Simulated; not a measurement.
# The vacancy V_Cs in CsHgF3 (Pm-3m) at charge 0, part 2 of 4

How does the lattice of CsHgF3 (Pm-3m) respond to V_Cs at charge 0, and which states lie at the filling edge? The model is a cell of 40 host atoms with 1 Cs taken out.

Plane-wave PAW DFT, PBEsol and LDA; relaxation and single points of a defect supercell.

So far. Step 2 (Relaxation, PBEsol): After 60 cycles the residual stands at 0.39, against 0.30 at cycle 31 and a least value of 0.21. The cap of 60 cycles in the input ended the loop.

## 3. Geometry

Level of this step: plane-wave PAW DFT, PBEsol; relaxation of all atoms of a defect supercell.

Random displacements of about 0.08 Å break the site symmetry at the start, so that the relaxation can reach a distorted minimum if there is one. Forces are taken at the zone centre alone. The electron count is odd, so at least one spin is unpaired; this run locks the moment at 1 μB.

The mend: a small smearing, so that levels that cross can share an electron.

File q0_M1.relax_smeared/input.yaml:

```yaml
crystal:
  lattice:
    - [9.1429157, 0.0, 0.0]
    - [0.0, 9.1429157, 0.0]
    - [0.0, 0.0, 9.1429157]
  atoms:
    - { symbol: Cs, position: [0.0, 0.0, 0.0] }
    - { symbol: Hg, position: [0.25, 0.25, 0.25] }
    - { symbol: F, position: [0.0, 0.25, 0.25] }
    - { symbol: F, position: [0.25, 0.25, 0.0] }
    - { symbol: F, position: [0.25, 0.0, 0.25] }
    - { symbol: Cs, position: [0.0, 0.0, 0.5] }
    - { symbol: Hg, position: [0.25, 0.25, 0.75] }
    - { symbol: F, position: [0.0, 0.25, 0.75] }
    - { symbol: F, position: [0.25, 0.25, 0.5] }
    - { symbol: F, position: [0.25, 0.0, 0.75] }
    - { symbol: Cs, position: [0.0, 0.5, 0.0] }
    - { symbol: Hg, position: [0.25, 0.75, 0.25] }
    - { symbol: F, position: [0.0, 0.75, 0.25] }
    - { symbol: F, position: [0.25, 0.75, 0.0] }
    - { symbol: F, position: [0.25, 0.5, 0.25] }
    - { symbol: Cs, position: [0.0, 0.5, 0.5] }
    - { symbol: Hg, position: [0.25, 0.75, 0.75] }
    - { symbol: F, position: [0.0, 0.75, 0.75] }
    - { symbol: F, position: [0.25, 0.75, 0.5] }
    - { symbol: F, position: [0.25, 0.5, 0.75] }
    - { symbol: Cs, position: [0.5, 0.0, 0.0] }
    - { symbol: Hg, position: [0.75, 0.25, 0.25] }
    - { symbol: F, position: [0.5, 0.25, 0.25] }
    - { symbol: F, position: [0.75, 0.25, 0.0] }
    - { symbol: F, position: [0.75, 0.0, 0.25] }
    - { symbol: Cs, position: [0.5, 0.0, 0.5] }
    - { symbol: Hg, position: [0.75, 0.25, 0.75] }
    - { symbol: F, position: [0.5, 0.25, 0.75] }
    - { symbol: F, position: [0.75, 0.25, 0.5] }
    - { symbol: F, position: [0.75, 0.0, 0.75] }
    - { symbol: Cs, position: [0.5, 0.5, 0.0] }
    - { symbol: Hg, position: [0.75, 0.75, 0.25] }
    - { symbol: F, position: [0.5, 0.75, 0.25] }
    - { symbol: F, position: [0.75, 0.75, 0.0] }
    - { symbol: F, position: [0.75, 0.5, 0.25] }
    - { symbol: Hg, position: [0.75, 0.75, 0.75] }
    - { symbol: F, position: [0.5, 0.75, 0.75] }
    - { symbol: F, position: [0.75, 0.75, 0.5] }
    - { symbol: F, position: [0.75, 0.5, 0.75] }
  host:
    repeats: [2, 2, 2]
    atoms:
      - { symbol: Cs, position: [0.0, 0.0, 0.0] }
      - { symbol: Hg, position: [0.5, 0.5, 0.5] }
      - { symbol: F, position: [0.0, 0.5, 0.5] }
      - { symbol: F, position: [0.5, 0.5, 0.0] }
      - { symbol: F, position: [0.5, 0.0, 0.5] }
basis:
  ecutwfc: 420
  xc_grid: 2
hamiltonian:
  xc: pbesol
kpoints:
  mp_grid: { grid: [1, 1, 1] }
magnetization:
  spin_polarized: true
  initial_magnetization: 1
  spin_locking: { lock_magnetization: hard }
scf:
  occupations: { method: fermi_dirac, width: 0.01 }
  max_iter: 60
output:
  forces: true
  charged_corrections:
    epsilon: 3.33
    static_epsilon: 15.26
    defect_position: [0.5, 0.5, 0.5]
relax:
  f_tol: 0.01
  max_steps: 80
  random_displacement: { amplitude: 0.08, seed: 7923 }
checkpoint:
  write: "../q0_M1.relax_smeared.run"
  compress: false
  write_wavefunctions: true
  write_every: 100000
```

Run with:

```
$ dft run input.yaml --threads 4 --pin off --max-ram 6594MiB --backend cpu --events-out ev --progress --plain --runs-dir out
```

Numbers of over 12 decimals in the logs are rounded to 6 here.

The program printed:

```text
[...]
Crystal: 39 atoms, lattice volume = 764.283 Å³
Basis set: ecut = 420 eV, 14939 PW (Γ), exchange–correlation on 128×128×128 points (8 copies of the dense FFT grid, shifted against one another)
Bands: 236, of which v1, the nominal top of the filled ones, is band 196 counted from 1 (195 counted from 0)
Symmetry: 1 space group operations
k-points: 1
[...]
Starting moments: Σ|m| = 1 μB on 39 of 39 sites
[...]
SCF iter   1: F=—  HF=-167730.650284 eV  |F-HF|=—  |Δ(HF+E_count)|=         —  Δρ=1.02e-1 (↑9.85e-2 ↓1.02e-1)  dr2=2.72e2  dr2_m=1.16e-1  M=1.000 μB ∫|m|=1.082 μB  β_m=0.30  ethr=3.10e-3  ⟨swp⟩=6.0  Hψ=1770  notcnv=0  defer=47
[...]
SCF iter  32: F=-167662.797378 eV  HF=-167662.797378 eV  |F-HF|=1.65e-7  |Δ(HF+E_count)|=   2.32e-8  Δρ=2.33e-6 (↑1.02e-6 ↓2.33e-6)  dr2=1.21e-7  dr2_m=6.95e-9  M=1.000 μB ∫|m|=1.155 μB  ethr=1.04e-10  ⟨swp⟩=2.0  Hψ=872  notcnv=0
SCF 1 converged in 32 iterations: F = -167662.797378 eV  dr2 = 1.21e-7
[...]
relax step   1: F+E_penalty+E_count = -167662.79737830 eV  Δ(F+E_penalty+E_count) = +0.000e0 eV  max|allowed force component| = 9.654e-1 eV/Å  Δτ_max = 0.0000 Å  (32 SCF iters, dr2 threshold 2.50e-6 eV, accepted)
[... the SCF cycles and remarks between the steps are left out from here to the last step ...]
relax step   2: F+E_penalty+E_count = -167663.47551383 eV  Δ(F+E_penalty+E_count) = -6.781e-1 eV  max|allowed force component| = 4.667e-1 eV/Å  Δτ_max = 0.1974 Å  (17 SCF iters, dr2 threshold 5.83e-5 eV, accepted)
relax step   3: F+E_penalty+E_count = -167663.70957797 eV  Δ(F+E_penalty+E_count) = -2.341e-1 eV  max|allowed force component| = 5.224e-1 eV/Å  Δτ_max = 0.2000 Å  (24 SCF iters, dr2 threshold 1.36e-5 eV, accepted)
relax step   4: F+E_penalty+E_count = -167663.83630298 eV  Δ(F+E_penalty+E_count) = -1.267e-1 eV  max|allowed force component| = 1.373e-1 eV/Å  Δτ_max = 0.0888 Å  (20 SCF iters, dr2 threshold 6.38e-5 eV, accepted)
relax step   5: F+E_penalty+E_count = -167663.82199188 eV  Δ(F+E_penalty+E_count) = +1.431e-2 eV  max|allowed force component| = 4.038e-1 eV/Å  Δτ_max = 0.2000 Å  (32 SCF iters, dr2 threshold 1.30e-6 eV, rejected (line search))
relax step   6: F+E_penalty+E_count = -167663.85308118 eV  Δ(F+E_penalty+E_count) = -1.678e-2 eV  max|allowed force component| = 1.263e-1 eV/Å  Δτ_max = 0.0203 Å  (23 SCF iters, accepted)
relax step   7: F+E_penalty+E_count = -167663.86415907 eV  Δ(F+E_penalty+E_count) = -1.108e-2 eV  max|allowed force component| = 1.623e-2 eV/Å  Δτ_max = 0.0688 Å  (22 SCF iters, dr2 threshold 1.10e-6 eV, accepted)
relax step   8: F+E_penalty+E_count = -167663.86503695 eV  Δ(F+E_penalty+E_count) = -8.779e-4 eV  max|allowed force component| = 1.895e-2 eV/Å  Δτ_max = 0.0538 Å  (29 SCF iters, accepted)
relax step   9: F+E_penalty+E_count = -167663.86613015 eV  Δ(F+E_penalty+E_count) = -1.093e-3 eV  max|allowed force component| = 8.538e-3 eV/Å  Δτ_max = 0.0278 Å  (27 SCF iters, accepted)
relax step  10: F+E_penalty+E_count = -167663.86612583 eV  Δ(F+E_penalty+E_count) = +4.323e-6 eV  max|allowed force component| = 2.409e-2 eV/Å  Δτ_max = 0.0111 Å  (20 SCF iters, rejected (line search))
relax step  11: F+E_penalty+E_count = -167663.86628414 eV  Δ(F+E_penalty+E_count) = -1.540e-4 eV  max|allowed force component| = 1.016e-2 eV/Å  Δτ_max = 0.0054 Å  (22 SCF iters, accepted)
SCF iter   1: F=—  HF=-167663.865903 eV  |F-HF|=—  |Δ(HF+E_count)|=         —  Δρ=1.25e-3 (↑3.91e-4 ↓1.25e-3)  dr2=2.04e-2  dr2_m=2.17e-3  M=1.000 μB ∫|m|=1.154 μB  β_m=0.30  ethr=4.01e-5  ⟨swp⟩=4.0  Hψ=924  notcnv=0  defer=66
[...]
SCF iter  22: F=-167663.866367 eV  HF=-167663.866367 eV  |F-HF|=2.62e-10  |Δ(HF+E_count)|=  5.82e-11  Δρ=3.04e-7 (↑1.04e-7 ↓3.04e-7)  dr2=1.07e-9  dr2_m=1.52e-10  M=1.000 μB ∫|m|=1.153 μB  ethr=3.46e-12  ⟨swp⟩=1.0  Hψ=886  notcnv=0
SCF 12 converged in 22 iterations: F = -167663.866367 eV  dr2 = 1.07e-9
relax step  12: F+E_penalty+E_count = -167663.86636652 eV  Δ(F+E_penalty+E_count) = -8.238e-5 eV  max|allowed force component| = 2.090e-3 eV/Å  Δτ_max = 0.0071 Å  (22 SCF iters, accepted)
NSCF: frozen V_eff on 1 k-points
the band table was solved once a step of the walk had ended and its energy, with any forces and stress, was formed, with the checks that follow a solve (1857 applications of the Hamiltonian). They found nothing against the state; [...]
SCF converged after 22 iterations
Stability checked in part: among states of this total moment the steps that led to this state did not find it unstable. No probe was made; neither looks for a lower state of another moment (fixed_total_moment; see scf.lower_state_search)
Magnetization: 1.0000 μB (196.0000 up, 195.0000 down)
Absolute magnetization: 1.1534 μB (∫|ρ↑−ρ↓|, with the PAW one-centre terms)
[...]
Per-site moments (μB) at R_I (Å): [(-0.0004036, 1.308491), (0.023892, 0.854189), (0.00958521, 0.858601), [... 36 left out ...]
Free energy (F): -167663.866367 eV
[...]
Internal energy: -167663.844152 eV  (E = F + TS)
E sigma→0 (E₀):  -167663.855259 eV
Entropy (-TS):   -0.022215 eV (-0.570 meV/atom)
Fermi energy:    4.938337 (↑ 5.421437, ↓ 4.938337) eV
[...]
--- Forces (eV/Å), atoms counted from 1 ---
  atom   1  Cs    -0.00056448    -0.00042653     0.00084433
  atom   2  Hg    -0.00030247    -0.00016262    -0.00007003
  atom   3  F     -0.00051423    -0.00018527    -0.00026131
  atom   4  F      0.00017426     0.00023863    -0.00010294
  atom   5  F      0.00009556     0.00004375     0.00099381
  atom   6  Cs     0.00049063    -0.00054330    -0.00112542
  atom   7  Hg    -0.00031796     0.00044123     0.00033189
  atom   8  F      0.00108301    -0.00058606    -0.00056362
  atom   9  F      0.00039056    -0.00000634    -0.00046493
  atom  10  F     -0.00024243    -0.00050164     0.00015447
  atom  11  Cs     0.00089747    -0.00033786    -0.00099392
  atom  12  Hg    -0.00015604    -0.00023736     0.00100749
  atom  13  F     -0.00208992     0.00019489    -0.00022681
  atom  14  F     -0.00037985    -0.00014784     0.00023860
  atom  15  F      0.00025075    -0.00008515    -0.00009396
  atom  16  Cs     0.00005111     0.00031296    -0.00032474
  atom  17  Hg    -0.00041723     0.00025481    -0.00067925
  atom  18  F     -0.00004929    -0.00002972    -0.00040120
  atom  19  F     -0.00029921     0.00000371    -0.00008766
  atom  20  F     -0.00001531    -0.00013590    -0.00009638
  atom  21  Cs     0.00024904    -0.00071349    -0.00147187
  atom  22  Hg    -0.00015451    -0.00026988    -0.00056518
  atom  23  F      0.00052118     0.00041343     0.00139980
  atom  24  F      0.00019513     0.00032015     0.00109968
  atom  25  F      0.00140335     0.00090427     0.00015439
  atom  26  Cs    -0.00086024     0.00043764    -0.00013633
  atom  27  Hg    -0.00053636    -0.00029549     0.00052206
  atom  28  F     -0.00046176    -0.00036722     0.00062542
  atom  29  F      0.00063196    -0.00031976    -0.00125391
  atom  30  F      0.00057688    -0.00030523    -0.00032295
  atom  31  Cs    -0.00053239     0.00109102     0.00083278
  atom  32  Hg    -0.00020296     0.00070434    -0.00060896
  atom  33  F      0.00176370     0.00011411    -0.00066030
  atom  34  F     -0.00026533    -0.00018182     0.00043019
  atom  35  F     -0.00092430    -0.00040782     0.00101091
  atom  36  Hg     0.00037186    -0.00017781     0.00003989
  atom  37  F     -0.00042278     0.00044977     0.00052257
  atom  38  F      0.00029143    -0.00024513    -0.00048614
  atom  39  F      0.00025777     0.00073351     0.00078418
  max |Σ_I F_I| component: 1.34e-5 eV/Å
--- Band table (eV) ---
[...]
--- Relaxed structure (12 steps of the walk, 10 accepted, 0 SCFs on fresh bases) ---
  F+E_penalty+E_count = -167663.86636652 eV   max|allowed force component| = 2.090e-3 eV/Å
  atoms:
    - { symbol: Cs, position: [-0.001026, -0.000641, -0.007560] }
    - { symbol: Hg, position: [0.249777, 0.252273, 0.252098] }
    - { symbol: F, position: [-0.026466, 0.250386, 0.250998] }
    - { symbol: F, position: [0.249251, 0.249378, -0.006058] }
    - { symbol: F, position: [0.250262, 0.024627, 0.250812] }
    - { symbol: Cs, position: [-0.001084, -0.000690, 0.507470] }
    - { symbol: Hg, position: [0.250400, 0.251239, 0.748379] }
    - { symbol: F, position: [-0.001931, 0.249303, 0.751818] }
    - { symbol: F, position: [0.235091, 0.239147, 0.506170] }
    - { symbol: F, position: [0.249006, 0.000177, 0.751788] }
    - { symbol: Cs, position: [-0.001112, 0.499197, -0.005049] }
    - { symbol: Hg, position: [0.252044, 0.748378, 0.252110] }
    - { symbol: F, position: [0.024693, 0.748015, 0.250964] }
    - { symbol: F, position: [0.249250, 0.748896, -0.006446] }
    - { symbol: F, position: [0.238863, 0.478225, 0.241000] }
    - { symbol: Cs, position: [-0.001064, 0.499150, 0.508156] }
    - { symbol: Hg, position: [0.250978, 0.747784, 0.748418] }
    - { symbol: F, position: [-0.000491, 0.749248, 0.751895] }
    - { symbol: F, position: [0.238926, 0.763001, 0.506579] }
    - { symbol: F, position: [0.238283, 0.498995, 0.759854] }
    - { symbol: Cs, position: [0.498970, -0.000703, -0.005013] }
    - { symbol: Hg, position: [0.745879, 0.250039, 0.252105] }
    - { symbol: F, position: [0.519915, 0.239289, 0.240773] }
    - { symbol: F, position: [0.748811, 0.249538, -0.005994] }
    - { symbol: F, position: [0.747411, -0.026304, 0.250954] }
    - { symbol: Cs, position: [0.499045, -0.000746, 0.508139] }
    - { symbol: Hg, position: [0.746942, 0.250710, 0.748378] }
    - { symbol: F, position: [0.499123, 0.238652, 0.759778] }
    - { symbol: F, position: [0.758935, 0.235417, 0.506107] }
    - { symbol: F, position: [0.748890, -0.001412, 0.751839] }
    - { symbol: Cs, position: [0.499020, 0.499060, -0.011417] }
    - { symbol: Hg, position: [0.748135, 0.746118, 0.252153] }
    - { symbol: F, position: [0.477737, 0.759061, 0.241113] }
    - { symbol: F, position: [0.748661, 0.749058, -0.005954] }
    - { symbol: F, position: [0.759190, 0.520238, 0.240943] }
    - { symbol: Hg, position: [0.747519, 0.747263, 0.748436] }
    - { symbol: F, position: [0.499097, 0.759841, 0.759781] }
    - { symbol: F, position: [0.762818, 0.759365, 0.506168] }
    - { symbol: F, position: [0.759553, 0.499259, 0.759755] }
```

The job ended after 3.1 min (4 threads of Arm Neoverse V2, shared host; peak memory 1.4 GiB).

Step by step:

| step | energy less that of the first step (eV) | largest force component (eV/Å) |
| --- | --- | --- |
| 1 | 0.0000 | 0.9654 |
| 2 | -0.6781 | 0.4667 |
| 3 | -0.9122 | 0.5224 |
| 4 | -1.0389 | 0.1373 |
| 5 | -1.0246 | 0.4038 |
| 6 | -1.0557 | 0.1263 |
| 7 | -1.0668 | 0.0162 |
| 8 | -1.0677 | 0.0190 |
| 9 | -1.0688 | 0.0085 |
| 10 | -1.0687 | 0.0241 |
| 11 | -1.0689 | 0.0102 |
| 12 | -1.0690 | 0.0021 |

Relaxation steps 5, 10 were tried and not accepted.

The atoms that moved most (Å, from the sites as typed, ahead of the random displacement, the mean shift of all atoms taken out):

| atom | dx | dy | dz | length |
| --- | --- | --- | --- | --- |
| F13 | 0.235 | -0.011 | 0.006 | 0.236 |
| F25 | -0.014 | -0.233 | 0.006 | 0.234 |
| F3 | -0.232 | 0.011 | 0.006 | 0.233 |
| F5 | 0.012 | 0.232 | 0.005 | 0.233 |
| F35 | 0.094 | 0.192 | -0.085 | 0.230 |
| F33 | -0.194 | 0.090 | -0.084 | 0.230 |
| F15 | -0.092 | -0.192 | -0.085 | 0.229 |
| F23 | 0.192 | -0.091 | -0.087 | 0.229 |

The relaxed structure:

```xyz
39
Lattice="9.1429 0.0000 0.0000 0.0000 9.1429 0.0000 0.0000 0.0000 9.1429" Properties=species:S:1:pos:R:3 pbc="T T T"
Cs   -0.0094   -0.0059   -0.0691
Hg    2.2837    2.3065    2.3049
F    -0.2420    2.2893    2.2949
F     2.2789    2.2800   -0.0554
F     2.2881    0.2252    2.2932
Cs   -0.0099   -0.0063    4.6398
Hg    2.2894    2.2971    6.8424
F    -0.0177    2.2794    6.8738
F     2.1494    2.1865    4.6279
F     2.2766    0.0016    6.8735
Cs   -0.0102    4.5641   -0.0462
Hg    2.3044    6.8424    2.3050
F     0.2258    6.8390    2.2945
F     2.2789    6.8471   -0.0589
F     2.1839    4.3724    2.2034
Cs   -0.0097    4.5637    4.6460
Hg    2.2947    6.8369    6.8427
F    -0.0045    6.8503    6.8745
F     2.1845    6.9761    4.6316
F     2.1786    4.5623    6.9473
Cs    4.5620   -0.0064   -0.0458
Hg    6.8195    2.2861    2.3050
F     4.7535    2.1878    2.2014
F     6.8463    2.2815   -0.0548
F     6.8335   -0.2405    2.2944
Cs    4.5627   -0.0068    4.6459
Hg    6.8292    2.2922    6.8424
F     4.5634    2.1820    6.9466
F     6.9389    2.1524    4.6273
F     6.8470   -0.0129    6.8740
Cs    4.5625    4.5629   -0.1044
Hg    6.8401    6.8217    2.3054
F     4.3679    6.9400    2.2045
F     6.8449    6.8486   -0.0544
F     6.9412    4.7565    2.2029
Hg    6.8345    6.8322    6.8429
F     4.5632    6.9472    6.9466
F     6.9744    6.9428    4.6278
F     6.9445    4.5647    6.9464
```

The largest force component ends at 0.0021 eV/Å, within the tolerance of 0.01 eV/Å. The energy fell by 1.07 eV, counted from the randomly displaced start.

The atoms nearest to the centre after the run:

| atom | distance (Å) |
| --- | --- |
| F33 | 3.355 |
| F35 | 3.356 |
| F39 | 3.357 |
| F37 | 3.359 |
| F23 | 3.366 |
| F15 | 3.369 |
| F28 | 3.369 |
| F20 | 3.372 |
| F38 | 3.376 |
| F29 | 3.385 |
| F19 | 3.389 |
| F9 | 3.400 |

[end of part 2 of 4]

[Logs are printed without paths, hosts, clocks, repeated set-up lines and the standing remarks that a program may print on its own settings, such as how far it seeks lower states.]

[Hosts, paths, dates, database ids (printed as entryN), source tags and the programs' standing remarks are cut or masked in the printed files.]

[A defect's name tells the site on which it was built; relaxed atoms can leave that site.]

[For some hosts the program warned that the k-mesh of the response run may be too coarse for force constants and the static dielectric constant; such warnings are not shown here.]
